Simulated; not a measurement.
# Sr (Fm-3m): phonon-mediated transition temperature

Aim: the phonon-mediated transition temperature of Sr (Fm-3m) at ambient pressure, over a range of μ*. The cell shown first is a relaxed one, from steps not shown here.

Program: an electronic-structure code. Level of theory: DFT PBE, scalar-relativistic, plane waves, PAW. Results are calculated unless marked as measured.

## Step 1: The cell after earlier relaxation steps

It takes space group Fm-3m (No. 225, cubic). The conventional cell has a = 6.021 Å, b = 6.021 Å, c = 6.021 Å, α = 90.00°, β = 90.00°, γ = 90.00°. Sr has 12 Sr at 4.26 Å nearest.

As a file:

```cif
data_structure
_symmetry_space_group_name_H-M 'Fm-3m'
_symmetry_Int_Tables_number 225
_cell_length_a 6.0210
_cell_length_b 6.0210
_cell_length_c 6.0210
_cell_angle_alpha 90.000
_cell_angle_beta 90.000
_cell_angle_gamma 90.000
_cell_volume 218.28
loop_
_atom_site_label
_atom_site_type_symbol
_atom_site_symmetry_multiplicity
_atom_site_Wyckoff_symbol
_atom_site_fract_x
_atom_site_fract_y
_atom_site_fract_z
_atom_site_occupancy
Sr1 Sr 4 a 0.00000 0.00000 0.00000 1
```

## Step 2: Electron–phonon run: q 2×2×2, k 6×6×6, scattering 12×12×12

The run that gives the couplings also evaluates McMillan's and Allen and Dynes's formulas and, where asked, the Eliashberg equations, over a range of μ*.

input.yaml

```yaml
crystal:
  lattice:
    - [0.0, 3.0105148263, 3.0105148263]
    - [3.0105148263, 0.0, 3.0105148263]
    - [3.0105148263, 3.0105148263, 0.0]
  atoms:
    - { symbol: Sr, position: [0.0, 0.0, 0.0] }
kpoints:
  mp_grid: { grid: [6, 6, 6] }
hamiltonian:
  xc: pbe
scf:
  occupations: { method: methfessel_paxton, width: 0.2 }
output:
  eigenvalues: true
phonons:
  method: dfpt
  qmesh: [2, 2, 2]
  temperatures: { t_max: 1000, t_step: 50 }
  qpath:
    path:
      - [[0.0, 0.0, 0.0], [0.5, 0.0, 0.5], [0.625, 0.25, 0.625]]
      - [[0.375, 0.375, 0.75], [0.0, 0.0, 0.0], [0.5, 0.5, 0.5], [0.5, 0.25, 0.75], [0.5, 0.0, 0.5]]
    npoints: 10
  electrical_resistivity:
    mesh: [12, 12, 12]
    temperatures: [20.0, 50.0, 80.0, 100.0, 150.0, 200.0, 273.0, 300.0, 400.0, 500.0, 600.0, 800.0]
  superconductivity: { mesh: [12, 12, 12] }
```

Run with:

```
dft run input.yaml --threads 4 --pin off --max-ram 10240MiB --backend cpu --events-out ev --progress --plain --runs-dir out
```

Numbers of over 12 decimals in the logs are rounded to 6 here.

The log of the run:

```text
Engine: dft, x86_64-unknown-linux-gnu
Pseudopotentials: kind: paw
Pseudopotential: Sr, paw, valence charge 10, recommended cutoff 420 eV (normal), Sr.paw
Functional definition: PBE
  parameter kappa = 0.804
  parameter beta = 0.066725
  exchange = pbe_x(kappa = kappa, mu = beta*pi^2/3)
  correlation = pbe_c(beta = beta)
Crystal: 1 atoms, lattice volume = 54.570 Å³
Basis set: ecut = 420 eV, 1067 PW (Γ), exchange–correlation on 60×60×60 points (8 copies of the dense FFT grid, shifted against one another)
Bands: 9, of which v1, the nominal top of the filled ones, is band 5 counted from 1 (4 counted from 0)
Symmetry: 48 space group operations
k-points: 16 of 216
Non-local potential: Sr, projectors of the file, l = 0: 3, l = 1: 2, l = 2: 2
PAW form: soft (Blöchl's): semilocal exchange-correlation on the pseudo side does not see the compensation charge
PAW one-centre angular grid: Sr, 110 points (default); XC on 64 Gauss nodes
Initial density: superposition of atomic densities (neutral atoms: chi_scale 0, normalization atom), corrected by the library's trained network
Initial wavefunctions: pseudopotential atomic-orbital guess
Functional: x = pbe(κ = 0.804, μ = 0.219515), c = pbe(β = 0.066725)
SCF iter   1: F=—  HF=-3544.198441 eV  |F-HF|=—  |Δ(HF+E_count)|=         —  Δρ=7.99e-4  dr2=4.54e-4  ethr=1.77e-3  ⟨swp⟩=6.2  Hψ=1209  notcnv=0
preconditioner: auto → none  [metal: Δε(μ)=0.026 eV  Ē_g=3.489 eV  σ=0.200 eV  W_gap=0.11  n_scr=8 (ndim 8)  ℏωp=7.1 eV  f_vac=0.000  D(μ)=2.34/eV (n_scr^D=14)  sad-step TF]
SCF iter   2: F=—  HF=-3544.199100 eV  |F-HF|=—  |Δ(HF+E_count)|=   6.59e-4  S|Δr|=    0.00e0  Δρ=4.48e-4  dr2=1.79e-4  ethr=4.54e-6  ⟨swp⟩=3.2  Hψ=403  notcnv=0
SCF iter   3: F=—  HF=-3544.199152 eV  |F-HF|=—  |Δ(HF+E_count)|=   5.18e-5  S|Δr|=    0.00e0  Δρ=1.83e-4  dr2=2.49e-5  ethr=1.79e-6  ⟨swp⟩=1.0  Hψ=144  notcnv=0
SCF iter   4: F=—  HF=-3544.199142 eV  |F-HF|=—  |Δ(HF+E_count)|=   9.71e-6  S|Δr|=    0.00e0  Δρ=9.72e-5  dr2=3.16e-6  ethr=2.49e-7  ⟨swp⟩=2.3  Hψ=214  notcnv=0
SCF iter   5: F=—  HF=-3544.199144 eV  |F-HF|=—  |Δ(HF+E_count)|=   1.85e-6  S|Δr|=    0.00e0  Δρ=2.48e-5  dr2=1.51e-7  ethr=3.16e-8  ⟨swp⟩=3.0  Hψ=221  notcnv=0
SCF iter   6: F=—  HF=-3544.199145 eV  |F-HF|=—  |Δ(HF+E_count)|=   6.70e-7  S|Δr|=    0.00e0  Δρ=4.51e-6  dr2=6.11e-9  ethr=1.51e-9  ⟨swp⟩=1.4  Hψ=169  notcnv=0
SCF iter   7: F=—  HF=-3544.199145 eV  |F-HF|=—  |Δ(HF+E_count)|=   2.52e-9  S|Δr|=    0.00e0  Δρ=6.16e-7  dr2=1.48e-10  ethr=6.11e-11  ⟨swp⟩=2.1  Hψ=195  notcnv=0
SCF iter   8: F=-3544.199145 eV  HF=-3544.199145 eV  |F-HF|=4.55e-13  |Δ(HF+E_count)|=  5.37e-11  S|Δr|=    0.00e0  Δρ=5.90e-8  dr2=1.07e-12  ethr=1.00e-12  ⟨swp⟩=5.0  Hψ=744  notcnv=0
SCF 1 converged in 8 iterations: F = -3544.199145 eV  dr2 = 1.07e-12
  greatest PAW one-centre occupation: 0.988 electrons in one spin orbital (limit 2), on the Sr atom at site 0 (counted from 0), in its partial waves of l = 0
NSCF: frozen V_eff on 16 k-points
NSCF: frozen V_eff on 30 k-points
DFPT response loops at q = (0, 0, 0) (fractional): preconditioner auto → Kerker (q_TF=auto, 2.056 Å⁻¹) (partly filled bands, converged f_vac=0.000); β = 1.00, the filter's whole step (`scf.mixing.beta` (0.50) is not read by the response loops under this deck's `scf.mixing.preconditioner`; to damp them name `kerker` or `kerker_dos`, under which they read `scf.mixing.beta`, and type it under 1.00, their step now; both keys bind the ground state too); Broyden in place of MSR1
NSCF: frozen V_eff on 136 k-points
DFPT response loops at q = (0, 0, -0.5) (fractional): mixed as the last ones told, above
NSCF: frozen V_eff on 92 k-points
DFPT response loops at q = (0, -0.5, -0.5) (fractional): mixed as the last ones told, above
SCF iter   1: F=—  HF=-3544.198441 eV  |F-HF|=—  |Δ(HF+E_count)|=         —  Δρ=7.99e-4  dr2=4.54e-4  ethr=1.77e-3  ⟨swp⟩=6.2  Hψ=1209  notcnv=0
SCF iter   2: F=—  HF=-3544.199100 eV  |F-HF|=—  |Δ(HF+E_count)|=   6.59e-4  S|Δr|=    0.00e0  Δρ=4.48e-4  dr2=1.79e-4  ethr=4.54e-6  ⟨swp⟩=3.2  Hψ=403  notcnv=0
SCF iter   3: F=—  HF=-3544.199152 eV  |F-HF|=—  |Δ(HF+E_count)|=   5.18e-5  S|Δr|=    0.00e0  Δρ=1.83e-4  dr2=2.49e-5  ethr=1.79e-6  ⟨swp⟩=1.0  Hψ=144  notcnv=0
SCF iter   4: F=—  HF=-3544.199142 eV  |F-HF|=—  |Δ(HF+E_count)|=   9.71e-6  S|Δr|=    0.00e0  Δρ=9.72e-5  dr2=3.16e-6  ethr=2.49e-7  ⟨swp⟩=2.3  Hψ=214  notcnv=0
SCF iter   5: F=—  HF=-3544.199144 eV  |F-HF|=—  |Δ(HF+E_count)|=   1.85e-6  S|Δr|=    0.00e0  Δρ=2.48e-5  dr2=1.51e-7  ethr=3.16e-8  ⟨swp⟩=3.0  Hψ=221  notcnv=0
SCF iter   6: F=—  HF=-3544.199145 eV  |F-HF|=—  |Δ(HF+E_count)|=   6.70e-7  S|Δr|=    0.00e0  Δρ=4.51e-6  dr2=6.11e-9  ethr=1.51e-9  ⟨swp⟩=1.4  Hψ=169  notcnv=0
SCF iter   7: F=—  HF=-3544.199145 eV  |F-HF|=—  |Δ(HF+E_count)|=   2.52e-9  S|Δr|=    0.00e0  Δρ=6.16e-7  dr2=1.48e-10  ethr=6.11e-11  ⟨swp⟩=2.1  Hψ=195  notcnv=0
SCF iter   8: F=-3544.199145 eV  HF=-3544.199145 eV  |F-HF|=0.00e0  |Δ(HF+E_count)|=  5.37e-11  S|Δr|=    0.00e0  Δρ=5.86e-8  dr2=1.05e-12  ethr=1.00e-12  ⟨swp⟩=1.4  Hψ=435  notcnv=0
SCF 2 converged in 8 iterations: F = -3544.199145 eV  dr2 = 1.05e-12
NSCF: frozen V_eff on 72 k-points
SCF converged after 8 iterations
Stability not checked: this state was not tested for a lower state beside it, because cold or Methfessel-Paxton smearing, or corrected tetrahedra, fill the levels in a way that the test cannot read (fill_not_monotonic; see scf.lower_state_search)
Free energy (F): -3544.199145 eV
Harris-Foulkes:  -3544.199145 eV  (|F-HF|=4.55e-13)
Internal energy: -3544.191333 eV  (E = F + TS)
E sigma→0 (E₀):  -3544.197192 eV
Entropy (-TS):   -0.007812 eV (-7.812 meV/atom)
Fermi energy:    5.128642 eV
Step filling:    the computed levels leave a gap of 0.0279 eV = 0.1 smearing widths at the electron count; against every level under it full and every level over it empty, smearing changes F+E_penalty+E_count by -6.949 meV and its σ→0 estimate by -4.996 meV
--- Per-component energies (eV) ---
  E_band       = -135.549155
  E_kinetic    = 241.584936
  E_local      = -768.781879  (includes V_loc(G=0)·N_el)
  E_nonlocal   = 202.822389
  E_hartree    = 194.422180
  E_xc         = -171.277700
  E_vxc        = -159.316474  (∫ρ·V_xc dr)
  E_paw        = -2694.712932  (= ΣΔE_a)
  E_vpaw       = -40.702462  (= ΣTr[D̂ρ^β])
  E_aug_tail   = -0.000001  (compensation charges beyond the density's cutoff)
  E_ewald      = -548.248325
  E_smearing   = -0.007812  (= −TS)
  E_closure    = -0.000000  (closes the sum)
  Σ components = -3544.199145   (vs F -3544.199145, Δ=0.00e0)
--- Band table (eV; the first three rows and the last of 16) ---
[...]
200.00      1.2858e1              no      1.2858e1      1.2858e1      1.2858e1        1.5186e1          1.2554e1
    273.00      1.6461e1              no      1.6461e1      1.6461e1      1.6461e1        1.9836e1          1.6117e1
    300.00      1.7696e1              no      1.7696e1      1.7696e1      1.7696e1        2.1487e1          1.7343e1
    400.00      2.1933e1              no      2.1933e1      2.1933e1      2.1933e1        2.7413e1          2.1579e1
    500.00      2.5750e1              no      2.5750e1      2.5750e1      2.5750e1        3.3200e1          2.5431e1
    600.00      2.9282e1              no      2.9282e1      2.9282e1      2.9282e1        3.9031e1          2.9021e1
    800.00      3.5743e1              no      3.5743e1      3.5743e1      3.5743e1        5.0996e1          3.5628e1
  mean free path at 20 K (of a tensor a third of its trace): 954 nm by what each carries, 653 by the Fermi surface alone
  mean free path at 50 K (of a tensor a third of its trace): 117 nm by what each carries, 87.1 by the Fermi surface alone
  mean free path at 80 K (of a tensor a third of its trace): 65.7 nm by what each carries, 48.4 by the Fermi surface alone
  mean free path at 100 K (of a tensor a third of its trace): 53.6 nm by what each carries, 38.8 by the Fermi surface alone
  mean free path at 150 K (of a tensor a third of its trace): 38.3 nm by what each carries, 27.0 by the Fermi surface alone
  mean free path at 200 K (of a tensor a third of its trace): 30.4 nm by what each carries, 21.3 by the Fermi surface alone
  Hall coefficient in a weak field at 200 K (a third of the trace): 5.783e-10 m³/C (as a tensor it moves by 22.4 % between the two finest meshes); by each state's relaxation time: 5.137e-10 m³/C; by a constant relaxation time: -1.437e-9 m³/C
  mean free path at 273 K (of a tensor a third of its trace): 23.9 nm by what each carries, 16.6 by the Fermi surface alone
  Hall coefficient in a weak field at 273 K (a third of the trace): 9.785e-10 m³/C (as a tensor it moves by 35.2 % between the two finest meshes); by each state's relaxation time: 9.165e-10 m³/C; by a constant relaxation time: -7.327e-10 m³/C
  mean free path at 300 K (of a tensor a third of its trace): 22.3 nm by what each carries, 15.4 by the Fermi surface alone
  Hall coefficient in a weak field at 300 K (a third of the trace): 1.044e-9 m³/C (as a tensor it moves by 27.1 % between the two finest meshes); by each state's relaxation time: 9.830e-10 m³/C; by a constant relaxation time: -5.735e-10 m³/C
  mean free path at 400 K (of a tensor a third of its trace): 18.1 nm by what each carries, 12.5 by the Fermi surface alone
  Hall coefficient in a weak field at 400 K (a third of the trace): 1.123e-9 m³/C (as a tensor it moves by 26.7 % between the two finest meshes); by each state's relaxation time: 1.068e-9 m³/C; by a constant relaxation time: -2.202e-10 m³/C
  mean free path at 500 K (of a tensor a third of its trace): 15.5 nm by what each carries, 10.6 by the Fermi surface alone
  Hall coefficient in a weak field at 500 K (a third of the trace): 1.105e-9 m³/C (as a tensor it moves by 22.6 % between the two finest meshes); by each state's relaxation time: 1.057e-9 m³/C; by a constant relaxation time: (none: it, or that of a finer mesh, parts from a neighbouring mesh's by over half of the finer one's)
  mean free path at 600 K (of a tensor a third of its trace): 13.6 nm by what each carries, 9.34 by the Fermi surface alone
  Hall coefficient in a weak field at 600 K (a third of the trace): 1.055e-9 m³/C (as a tensor it moves by 22.0 % between the two finest meshes); by each state's relaxation time: 1.013e-9 m³/C; by a constant relaxation time: (none: it, or that of a finer mesh, parts from a neighbouring mesh's by over half of the finer one's)
  mean free path at 800 K (of a tensor a third of its trace): 11.1 nm by what each carries, 7.65 by the Fermi surface alone
  Hall coefficient in a weak field at 800 K (a third of the trace): 9.509e-10 m³/C (as a tensor it moves by 18.3 % between the two finest meshes); by each state's relaxation time: 9.190e-10 m³/C; by a constant relaxation time: (none: it, or that of a finer mesh, parts from a neighbouring mesh's by over half of the finer one's)
  the resistivity times a path that all electrons share, by the Fermi surface of the deck's mesh alone (a third of the trace): 2.734e-15 Ω·m²
  not converged in the mesh (λ; λ_tr; the resistivity at 20 K by 133.86 %; the resistivity at 50 K by 149.05 %; the resistivity at 80 K by 113.68 %; the resistivity at 100 K by 87.68 %; the resistivity at 150 K by 46.17 %; the resistivity at 200 K by 27.15 %; the resistivity at 273 K by 15.16 %; the resistivity at 300 K by 13.22 %; the resistivity at 400 K by 8.74 %; the resistivity at 500 K by 7.85 %; the resistivit [...]
  vibrations of 8 cells: unjudged by the run; compare a larger repeat
  the changes of the potential over all sites missed a rigid shift's by 0.00 % (the site terms' by 0.31 %)
  between the force constants' wavevectors the phonons are obtained by Fourier interpolation alone: along a vector of fewer than three repeats the shortest translation of the supercell is 8.515 Å, and under 10.644 Å the phonon self-energy is left out by default: enlarge phonons.supercell (under dfpt, phonons.qmesh)
--- Superconductivity: potentials and phonons of a 2×2×2 supercell ---
           mesh         λ    ħω_log (meV)  μ* declared at (meV)
       12×12×12    0.1637           7.929                8.961
          6×6×6    0.3915           8.735                9.365
          3×3×3    0.1258           8.534                9.188
  λ by the species' shares of the modes' patterns: Sr 0.1637
  with the Fermi level up to 12.5 meV (the hardest mode) off, states and modes as they are: density of states 0.5190 to 1.2640 /eV of one spin and cell, λ 0.0887 to 0.1746
  transition temperature on the deck's mesh (K), isotropic and anisotropic, restricted to the Fermi surface (FSR) and over the full bandwidth (FBW), and the last with the density of states resolved in a narrower window:
        μ*   McMillan   Allen–Dynes      iso. FSR      iso. FBW    aniso. FSR    aniso. FBW  narrow window
      0.08      0.000         0.000    none_found    none_found    none_found    none_found     none_found
      0.10      0.000         0.000    none_found    none_found    none_found    none_found     none_found
      0.12      0.000         0.000    none_found    none_found    none_found    none_found     none_found
      0.13      0.000         0.000    none_found    none_found    none_found    none_found     none_found
      0.14      0.000         0.000    none_found    none_found    none_found    none_found     none_found
      0.16          -             -    none_found    none_found    none_found    none_found     none_found
      0.20          -             -    none_found    none_found    none_found    none_found     none_found
  none_found: no transition down to 0.1 K
  isotope coefficients −∂ln Tc/∂ln M under μ* = 0.13, the force constants as they are, of the isotropic transitions restricted to the Fermi surface and over the full bandwidth: Sr - and -
  not converged in the mesh (λ, the transition temperature): between neighbouring meshes, the two finest first, λ moves by 139.16 % and 67.86 % and the anisotropic transition temperature over the full bandwidth at μ* = 0.13 by (not known) and (not known); converged means that the two finest part by at most 2.00 % and 5.00 %
  vibrations of 8 cells: unjudged by the run; compare a larger repeat
  the changes of the potential over all sites missed a rigid shift's by 0.00 % (the site terms' by 0.31 %)
  between the force constants' wavevectors the phonons are obtained by Fourier interpolation alone: along a vector of fewer than three repeats the shortest translation of the supercell is 8.515 Å, and under 10.644 Å the phonon self-energy is left out by default: enlarge phonons.supercell (under dfpt, phonons.qmesh)
```

It took 12 s on 4 threads of Intel Xeon Platinum 8559C (Emerald Rapids), shared host; peak memory 0.6 GiB; 39 s of CPU time.

This step gave:

```yaml
gap_by_band_count: 0.02794 eV
volume_per_atom: 54.57 Å³
metallic_on_mesh: no
gap_on_the_k_mesh: 0.02794 eV
direct_gap_on_mesh: 0.02794 eV
vbm_k: 0.1667, 0.3333, -0.3333
cbm_k: 0.1667, 0.3333, -0.3333
zero_point_energy: 0.01268 eV/cell
share_of_imaginary_modes_in_the_plain_interpolation_between_solved_wavevectors: 0
highest_frequency_solved_or_plainly_interpolated: 100.5 cm⁻¹
debye_temperature_second_moment: 131 K
resistivity_at_300_k: 17.7 μΩ cm
coupling_constant_lambda: 0.1637
density_of_states_at_the_fermi_level: 1.163 states/eV a spin and cell
log_mean_phonon_energy_omega_log: 7.929 meV
transport_coupling_constant_lambda_tr: 0.1967, 0.1967, 0.1967 (xx, yy, zz)
```

An empty cell: under 1 mK by a formula, or no transition down to the floor of the Eliashberg search. Transition temperatures:

```tsv
μ*	McMillan Tc (K)	Allen–Dynes Tc (K)
0.08	-	-
0.1	-	-
0.12	-	-
0.13	-	-
0.14	-	-
0.16	-	-
0.2	-	-
```

(Continued in part 2 of 2.)

[Logs are printed without paths, hosts, clocks, repeated set-up lines and the standing remarks that a program may print on its own settings, such as how far it seeks lower states.]

[Hosts, paths, dates, database ids (printed as entryN), source tags and the programs' standing remarks are cut or masked in the printed files.]
